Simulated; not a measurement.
# The vacancy V_O in Al2O3 (R-3c) at charge 0

Aim: the structure, spin and electronic states of V_O in Al2O3 (R-3c) with charge 0. The model is a cell of 80 host atoms with 1 O taken out.

Calculated with an electronic-structure code; plane-wave PAW DFT, PBEsol and r2SCAN; relaxation and single points of a defect supercell.

## Step 1: The structure

The cell holds 79 atoms: 32 Al and 47 O. Its edges and angles: a = 10.280 Å, b = 10.280 Å, c = 10.280 Å, α = 55.3°, β = 55.3°, γ = 55.3°. It derives from Al2O3 (space group R-3c). Nearest the centre at fractional (0.625, 0.278, 0.472): Al41 at 1.86 Å, Al2 at 1.86 Å, Al53 at 1.97 Å, Al52 at 1.97 Å, O16 at 2.53 Å, O79 at 2.53 Å, O57 at 2.62 Å, O18 at 2.62 Å.

Structure file:

```xyz
79
Lattice="4.7739 2.7562 8.6765 -4.7739 2.7562 8.6765 0.0000 -5.5124 8.6765" Properties=species:S:1:pos:R:3 pbc="T T T"
Al    0.0000    0.0000    8.4326
Al    0.0000    0.0000   11.0896
Al    0.0000    0.0000    1.9252
Al    0.0000    0.0000    4.5822
O     0.9268   -1.3781    5.4228
O     1.6569    0.1136    7.5920
O    -1.6569   -0.1136    5.4228
O     0.7301    1.4917    5.4228
O    -0.7301   -1.4917    7.5920
O    -0.9268    1.3781    7.5920
Al    0.0000   -2.7562   12.7708
Al    0.0000   -2.7562   15.4279
Al    0.0000   -2.7562    6.2634
Al    0.0000   -2.7562    8.9205
O     0.9268   -4.1343    9.7611
O     1.6569   -2.6426   11.9302
O    -1.6569   -2.8698    9.7611
O     0.7301   -1.2645    9.7611
O    -0.7301   -4.2479   11.9302
O    -0.9268   -1.3781   11.9302
Al   -2.3869    1.3781   12.7708
Al   -2.3869    1.3781   15.4279
Al   -2.3869    1.3781    6.2634
Al   -2.3869    1.3781    8.9205
O    -1.4601    0.0000    9.7611
O    -0.7301    1.4917   11.9302
O    -4.0438    1.2645    9.7611
O    -1.6569    2.8698    9.7611
O    -3.1170   -0.1136   11.9302
O    -3.3137    2.7562   11.9302
Al   -2.3869   -1.3781   17.1091
Al   -2.3869   -1.3781   19.7662
Al   -2.3869   -1.3781   10.6017
Al   -2.3869   -1.3781   13.2588
O    -1.4601   -2.7562   14.0994
O    -0.7301   -1.2645   16.2685
O    -4.0438   -1.4917   14.0994
O    -1.6569    0.1136   14.0994
O    -3.1170   -2.8698   16.2685
O    -3.3137    0.0000   16.2685
Al    2.3869    1.3781   12.7708
Al    2.3869    1.3781   15.4279
Al    2.3869    1.3781    6.2634
Al    2.3869    1.3781    8.9205
O     3.3137    0.0000    9.7611
O     4.0438    1.4917   11.9302
O     0.7301    1.2645    9.7611
O     3.1170    2.8698    9.7611
O     1.4601    2.7562   11.9302
Al    2.3869   -1.3781   17.1091
Al    2.3869   -1.3781   19.7662
Al    2.3869   -1.3781   10.6017
Al    2.3869   -1.3781   13.2588
O     3.3137   -2.7562   14.0994
O     4.0438   -1.2645   16.2685
O     0.7301   -1.4917   14.0994
O     3.1170    0.1136   14.0994
O     1.6569   -2.8698   16.2685
O     1.4601    0.0000   16.2685
Al    0.0000    2.7562   17.1091
Al    0.0000    2.7562   19.7662
Al    0.0000    2.7562   10.6017
Al    0.0000    2.7562   13.2588
O     0.9268    1.3781   14.0994
O     1.6569    2.8698   16.2685
O    -1.6569    2.6426   14.0994
O     0.7301    4.2479   14.0994
O    -0.7301    1.2645   16.2685
O    -0.9268    4.1343   16.2685
Al    0.0000    0.0000   21.4474
Al    0.0000    0.0000   24.1045
Al    0.0000    0.0000   14.9400
Al    0.0000    0.0000   17.5970
O     0.9268   -1.3781   18.4376
O     1.6569    0.1136   20.6068
O    -1.6569   -0.1136   18.4376
O     0.7301    1.4917   18.4376
O    -0.7301   -1.4917   20.6068
O    -0.9268    1.3781   20.6068
```

Screening for the image-charge correction: ε∞ = (3.30, 3.30, 3.26), ε0 = (9.72, 9.72, 11.81), computed on the host (DFPT, PBEsol).

The cell's shortest repeat is 9.5 Å.

## Step 2: Relaxing the atoms, PBEsol

Random displacements of about 0.05 Å break the site symmetry at the start, so that the relaxation can reach a distorted minimum if there is one. Forces are taken at one point at (¼, ¼, ¼).

The input, q0.relax/input.yaml:

```yaml
crystal:
  lattice:
    - [2.38693371, 1.37809682, 4.33826903]
    - [-2.38693371, 1.37809682, 4.33826903]
    - [0.0, -2.75619364, 4.33826903]
  atoms:
    - { symbol: Al, position: [0.64792089, 0.64792089, 0.64792089] }
    - { symbol: Al, position: [0.85207911, 0.85207911, 0.85207911] }
    - { symbol: Al, position: [0.14792089, 0.14792089, 0.14792089] }
    - { symbol: Al, position: [0.35207911, 0.35207911, 0.35207911] }
    - { symbol: O, position: [0.44414023, 0.05585977, 0.75] }
    - { symbol: O, position: [0.94414023, 0.25, 0.55585977] }
    - { symbol: O, position: [0.05585977, 0.75, 0.44414023] }
    - { symbol: O, position: [0.75, 0.44414023, 0.05585977] }
    - { symbol: O, position: [0.25, 0.55585977, 0.94414023] }
    - { symbol: O, position: [0.55585977, 0.94414023, 0.25] }
  supercell: [2, 2, 2]
  defects: [{ vacancy: 48 }]
basis:
  ecutwfc: 420
  xc_grid: 2
hamiltonian:
  xc: pbesol
kpoints:
  mp_grid: { grid: [1, 1, 1], shift: [0.25, 0.25, 0.25] }
scf:
  occupations: { method: fixed }
  max_iter: 80
output:
  forces: true
  charged_corrections: { epsilon: [3.3, 3.3, 3.26], static_epsilon: [9.72, 9.72, 11.81] }
relax:
  f_tol: 0.02
  max_steps: 80
  random_displacement: { amplitude: 0.05, seed: 6126 }
checkpoint:
  write: "../q0.relax.run"
  compress: false
  write_wavefunctions: true
  write_every: 100000
```

Started as:

```console
$ dft run input.yaml --threads 8 --pin off --max-ram 22609MiB --backend cpu --events-out ev --progress --plain --runs-dir out
```

Numbers of over 12 decimals in the logs are rounded to 6 here.

The log of the run:

```text
[... repeated set-up lines and file paths are left out, and long positions are rounded to six places ...]
Engine: dft, aarch64-unknown-linux-gnu
Pseudopotentials: kind: paw
Pseudopotential: Al, paw, valence charge 3, recommended cutoff 420 eV (normal), Al.paw
Pseudopotential: O, paw, valence charge 6, recommended cutoff 420 eV (normal), O.paw
Functional definition: PBEsol
  exchange = pbesol_x
  correlation = pbesol_c
Crystal: 79 atoms, lattice volume = 684.980 Å³
Basis set: ecut = 420 eV, 13367 PW (Γ), exchange–correlation on 144×144×144 points (8 copies of the dense FFT grid, shifted against one another)
Bands: 268, of which v1, the nominal top of the filled ones, is band 189 counted from 1 (188 counted from 0)
Symmetry: 1 space group operations
k-points: 1
Non-local potential: Al, projectors of the file, l = 0: 2, l = 1: 2, l = 2: 1
Non-local potential: O, projectors of the file, l = 0: 2, l = 1: 2, l = 2: 1
PAW form: soft (Blöchl's): semilocal exchange-correlation on the pseudo side does not see the compensation charge
PAW frozen core: Al, regenerated for the run's functional, and the local potential with it (the file was generated under x = pbe(κ = 0.804, μ = 0.219515), c = pbe(β = 0.066725))
PAW frozen core: O, regenerated for the run's functional, and the local potential with it (the file was generated under x = pbe(κ = 0.804, μ = 0.219515), c = pbe(β = 0.066725))
PAW one-centre angular grid: Al, 110 points (default); XC on 64 Gauss nodes
PAW one-centre angular grid: O, 110 points (default); XC on 64 Gauss nodes
Initial density: superposition of atomic densities (neutral atoms: chi_scale 0, normalization atom), corrected by the library's trained network
Initial wavefunctions: pseudopotential atomic-orbital guess
Functional: x = pbesol(κ = 0.804, μ = 0.123457), c = pbesol(β = 0.046)
SCF iter   1: F=—  HF=-43263.939760 eV  |F-HF|=—  |Δ(HF+E_count)|=         —  Δρ=1.60e-2  dr2=1.46e0  ethr=1.77e-3  ⟨swp⟩=4.0  Hψ=857  notcnv=0  defer=77
preconditioner: auto → Resta (q_TF=auto, 2.471 Å⁻¹)  ε∞=3.6  [insulator: Δε(μ)=3.846 eV  Ē_g=17.227 eV  n_scr=174 (ndim 8)  ℏωp=27.6 eV  f_vac=0.000  ε∞_Penn≈3.6]
SCF iter   2: F=—  HF=-43263.497995 eV  |F-HF|=—  |Δ(HF+E_count)|=   4.42e-1  Δρ=2.58e-3  dr2=4.98e-2  ethr=3.86e-4  ⟨swp⟩=2.0  Hψ=416  notcnv=0  defer=77
SCF iter   3: F=—  HF=-43263.488786 eV  |F-HF|=—  |Δ(HF+E_count)|=   9.21e-3  Δρ=1.39e-3  dr2=1.63e-2  ethr=1.32e-5  ⟨swp⟩=4.0  Hψ=361  notcnv=0  defer=77
SCF iter   4: F=—  HF=-43263.484527 eV  |F-HF|=—  |Δ(HF+E_count)|=   4.26e-3  Δρ=3.05e-4  dr2=4.71e-4  ethr=4.31e-6  ⟨swp⟩=3.0  Hψ=306  notcnv=0  defer=77
SCF iter   5: F=—  HF=-43263.484961 eV  |F-HF|=—  |Δ(HF+E_count)|=   4.34e-4  Δρ=1.38e-4  dr2=1.00e-4  ethr=1.25e-7  ⟨swp⟩=2.0  Hψ=422  notcnv=0  defer=77
SCF iter   6: F=-43263.484942 eV  HF=-43263.484943 eV  |F-HF|=9.14e-7  |Δ(HF+E_count)|=   1.76e-5  Δρ=2.84e-5  dr2=4.46e-6  ethr=2.65e-9  ⟨swp⟩=3.0  Hψ=948  notcnv=0
SCF 1 converged in 6 iterations: F = -43263.484942 eV  dr2 = 4.46e-6
  greatest PAW one-centre occupation: 0.860 electrons in one spin orbital (limit 2), on the O atom at site 56 (counted from 0), in its partial waves of l = 0
relax step   1: F+E_penalty+E_count = -43263.48494245 eV  Δ(F+E_penalty+E_count) = +0.000e0 eV  max|allowed force component| = 1.854e0 eV/Å  Δτ_max = 0.0000 Å  (6 SCF iters, dr2 threshold 1.00e-5 eV, accepted)
[... the SCF cycles and remarks between the steps are left out from here to the last step ...]
relax step   2: F+E_penalty+E_count = -43264.69897518 eV  Δ(F+E_penalty+E_count) = -1.214e0 eV  max|allowed force component| = 1.151e0 eV/Å  Δτ_max = 0.0676 Å  (5 SCF iters, dr2 threshold 1.00e-4 eV, accepted)
relax step   3: F+E_penalty+E_count = -43265.36750768 eV  Δ(F+E_penalty+E_count) = -6.685e-1 eV  max|allowed force component| = 1.412e-1 eV/Å  Δτ_max = 0.0995 Å  (5 SCF iters, dr2 threshold 8.28e-5 eV, accepted)
relax step   4: F+E_penalty+E_count = -43265.37524351 eV  Δ(F+E_penalty+E_count) = -7.736e-3 eV  max|allowed force component| = 3.040e-2 eV/Å  Δτ_max = 0.0155 Å  (5 SCF iters, dr2 threshold 1.25e-6 eV, accepted)
SCF iter   1: F=—  HF=-43265.375162 eV  |F-HF|=—  |Δ(HF+E_count)|=         —  Δρ=1.84e-4  dr2=2.81e-4  ethr=9.53e-7  ⟨swp⟩=5.0  Hψ=528  notcnv=0  defer=77
SCF iter   2: F=—  HF=-43265.375096 eV  |F-HF|=—  |Δ(HF+E_count)|=   6.66e-5  Δρ=9.38e-5  dr2=6.70e-5  ethr=7.44e-8  ⟨swp⟩=2.0  Hψ=277  notcnv=0  defer=77
SCF iter   3: F=—  HF=-43265.375640 eV  |F-HF|=—  |Δ(HF+E_count)|=   5.44e-4  Δρ=3.94e-5  dr2=8.41e-6  ethr=1.77e-8  ⟨swp⟩=2.0  Hψ=336  notcnv=0  defer=74
SCF iter   4: F=—  HF=-43265.375638 eV  |F-HF|=—  |Δ(HF+E_count)|=   1.96e-6  Δρ=8.77e-6  dr2=4.55e-7  ethr=2.22e-9  ⟨swp⟩=2.0  Hψ=372  notcnv=0  defer=74
SCF iter   5: F=-43265.375637 eV  HF=-43265.375638 eV  |F-HF|=2.48e-8  |Δ(HF+E_count)|=   5.96e-8  Δρ=2.62e-6  dr2=3.56e-8  ethr=2.65e-11  ⟨swp⟩=4.0  Hψ=761  notcnv=0
SCF 5 converged in 5 iterations: F = -43265.375637 eV  dr2 = 3.56e-8
relax step   5: F+E_penalty+E_count = -43265.37563748 eV  Δ(F+E_penalty+E_count) = -3.940e-4 eV  max|allowed force component| = 1.581e-2 eV/Å  Δτ_max = 0.0087 Å  (5 SCF iters, accepted)
NSCF: frozen V_eff on 1 k-points
the band table was solved once a step of the walk had ended and its energy, with any forces and stress, was formed, with the checks that follow a solve (1410 applications of the Hamiltonian). They found nothing against the state; [...]
SCF converged after 5 iterations
Free energy (F): -43265.375637 eV
Harris-Foulkes:  -43265.375638 eV  (|F-HF|=2.48e-8)
Internal energy: -43265.375637 eV  (E = F + TS)
E sigma→0 (E₀):  -43265.375637 eV
Fermi energy:    9.755907 eV
--- Per-component energies (eV) ---
  E_band       = 428.580610
  E_kinetic    = 9241.090785
  E_local      = -15871.819169  (includes V_loc(G=0)·N_el)
  E_nonlocal   = 2563.495549
  E_hartree    = 5882.954699
  E_xc         = -4770.316199
  E_vxc        = -5442.777672  (∫ρ·V_xc dr)
  E_paw        = -21740.727969  (= ΣΔE_a)
  E_vpaw       = -1827.435166  (= ΣTr[D̂ρ^β])
  E_aug_tail   = 0.118602  (compensation charges beyond the density's cutoff)
  E_ewald      = -18572.442917
  E_core_change = 2.270981  (= ΣΔE_core)
  E_smearing   = -0.000000  (= −TS)
  E_closure    = -0.000000  (closes the sum)
  Σ components = -43265.375637   (vs F -43265.375637, Δ=0.00e0)
--- Forces (eV/Å), atoms counted from 1 ---
  atom   1  Al    -0.00123191     0.00230803    -0.00144621
  atom   2  Al    -0.01580600     0.00054426    -0.00847522
  [... 13 atoms left out ...]
  atom  16  O      0.00243397     0.01121204     0.00034763
  [... 1 atom left out ...]
  atom  18  O      0.00528179     0.00471444     0.00817402
  [... 22 atoms left out ...]
  atom  41  Al     0.00881443     0.01171215     0.00940064
  [... 5 atoms left out ...]
  atom  47  O      0.00218843    -0.00374008     0.00484300
  [... 4 atoms left out ...]
  atom  52  Al     0.00324373    -0.00364810    -0.00678190
  atom  53  Al     0.00264332    -0.00160133     0.00544607
  [... 3 atoms left out ...]
  atom  57  O     -0.00716517    -0.00157002    -0.00802352
  [... 6 atoms left out ...]
  atom  64  O      0.00266813    -0.00436385    -0.00578818
  [... 14 atoms left out ...]
  atom  79  O     -0.01073560     0.00246540    -0.00019921
  max |Σ_I F_I| component: 5.26e-6 eV/Å
--- Band table (eV) ---
  k-point 0: bands = ["-11.5966", "-11.0815", "-10.6483", "-10.6414", [... 260 left out ...] "20.2309", "20.3641", "20.4500", "20.4900"]
--- Relaxed structure (5 steps of the walk, 5 accepted, 0 SCFs on fresh bases) ---
  F+E_penalty+E_count = -43265.37563748 eV   max|allowed force component| = 1.581e-2 eV/Å
  atoms:
    - { symbol: Al, position: [0.323784, 0.325522, 0.323574] }
    - { symbol: Al, position: [0.436799, 0.420065, 0.426595] }
    [... 13 atoms left out ...]
    - { symbol: O, position: [0.472881, 0.126652, 0.774918] }
    [... 1 atom left out ...]
    - { symbol: O, position: [0.376038, 0.221141, 0.527128] }
    [... 22 atoms left out ...]
    - { symbol: Al, position: [0.812593, 0.322981, 0.329475] }
    [... 5 atoms left out ...]
    - { symbol: O, position: [0.529038, 0.374933, 0.220432] }
    [... 4 atoms left out ...]
    - { symbol: Al, position: [0.573423, 0.072470, 0.574126] }
    - { symbol: Al, position: [0.675957, 0.175438, 0.677111] }
    [... 3 atoms left out ...]
    - { symbol: O, position: [0.873345, 0.222432, 0.528423] }
    [... 6 atoms left out ...]
    - { symbol: O, position: [0.720352, 0.529142, 0.374621] }
    [... 14 atoms left out ...]
    - { symbol: O, position: [0.776504, 0.974657, 0.622897] }
```

Elapsed: 28 s, on 8 threads of Arm Neoverse V2, shared host; peak memory 1.4 GiB; 2.8 min of CPU time.

The steps of the relaxation:

| step | energy less that of the first step (eV) | largest force component (eV/Å) |
| --- | --- | --- |
| 1 | 0.0000 | 1.8540 |
| 2 | -1.2140 | 1.1508 |
| 3 | -1.8826 | 0.1412 |
| 4 | -1.8903 | 0.0304 |
| 5 | -1.8907 | 0.0158 |

The atoms that moved most (Å, from the sites as typed, ahead of the random displacement, the mean shift of all atoms taken out):

| atom | dx | dy | dz | length |
| --- | --- | --- | --- | --- |
| Al2 | 0.083 | 0.005 | 0.053 | 0.099 |
| Al41 | -0.046 | -0.069 | -0.053 | 0.099 |
| Al33 | 0.018 | 0.016 | -0.002 | 0.024 |
| Al4 | -0.023 | -0.007 | 0.002 | 0.024 |
| O79 | -0.016 | 0.010 | -0.002 | 0.019 |
| O16 | -0.001 | 0.018 | 0.002 | 0.019 |
| Al53 | 0.006 | -0.013 | 0.010 | 0.017 |
| Al52 | 0.008 | -0.011 | -0.010 | 0.017 |

The largest force component ends at 0.0158 eV/Å, within the tolerance of 0.02 eV/Å. The energy fell by 1.89 eV, counted from the randomly displaced start.

The atoms nearest to the centre after the run:

| atom | distance (Å) |
| --- | --- |
| Al41 | 1.764 |
| Al2 | 1.770 |
| Al53 | 1.982 |
| Al52 | 1.991 |
| O79 | 2.505 |
| O16 | 2.506 |
| O57 | 2.613 |
| O18 | 2.624 |

(Continued in part 2 of 2.)

[Logs are printed without paths, hosts, clocks, repeated set-up lines and the standing remarks that a program may print on its own settings, such as how far it seeks lower states.]

[Hosts, paths, dates, database ids (printed as entryN), source tags and the programs' standing remarks are cut or masked in the printed files.]

[A defect's name tells the site on which it was built; relaxed atoms can leave that site.]

[For some hosts the program warned that the k-mesh of the response run may be too coarse for force constants and the static dielectric constant; such warnings are not shown here.]
